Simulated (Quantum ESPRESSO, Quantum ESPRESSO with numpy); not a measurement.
# Calculated records

```
! title: KBr: band edges, effective masses and transport
! method: DFT LDA, scalar-relativistic, plane waves, GBRV ultrasoft pseudopotentials
! program: Quantum ESPRESSO 7.5 and Quantum ESPRESSO with numpy post-processing
! settings of one run: cutoff 40 Ry, 6×6×6 k-mesh, fixed occupations, SCF threshold 1.00e-11 Ry
! cost: 6 runs, 2 min in all on 4 MPI ranks of Arm Neoverse V1, shared host (the runs of this entry)
! notes: The valence top is 3-fold degenerate, so holes have several branches whose masses depend on direction. Spin–orbit coupling, left out here, would split a branch off, which lowers the hole density of states and the p-type Seebeck coefficient. Semilocal functionals usually give gaps that are too small, and light masses that are too light along with them. Spin–orbit coupling is left out, which can shift and split bands of the heavier elements.
! gap: 4.363 eV, direct
! valence-band maximum: Γ
! conduction-band minimum: Γ
! electron masses (mₑ): 0.34, 0.34, 0.34
! hole masses along [100], from the top branch down (mₑ): 3.16, 3.16, 0.445
! hole masses along [111], from the top branch down (mₑ): 2.17, 2.17, 0.511
! Seebeck coefficient at 300 K, n-type 1e19 cm⁻³ (x, y, z): -172, -172, -172 µV/K
! Seebeck coefficient at 300 K, p-type 1e19 cm⁻³ (x, y, z): 488, 488, 488 µV/K
CELL_PARAMETERS angstrom
0.00000 3.16992 3.16992
3.16992 0.00000 3.16992
3.16992 3.16992 0.00000
ATOMIC_POSITIONS crystal
K 0.00000 0.00000 0.00000
Br 0.50000 0.50000 0.50000
```

[Launcher and loader lines and one remark on files are left out of these logs.]

[Logs are printed without paths, hosts, clocks, repeated set-up lines and the standing remarks that a program may print on its own settings, such as how far it seeks lower states.]

[Hosts, paths, dates, database ids (printed as entryN), source tags and the programs' standing remarks are cut or masked in the printed files.]
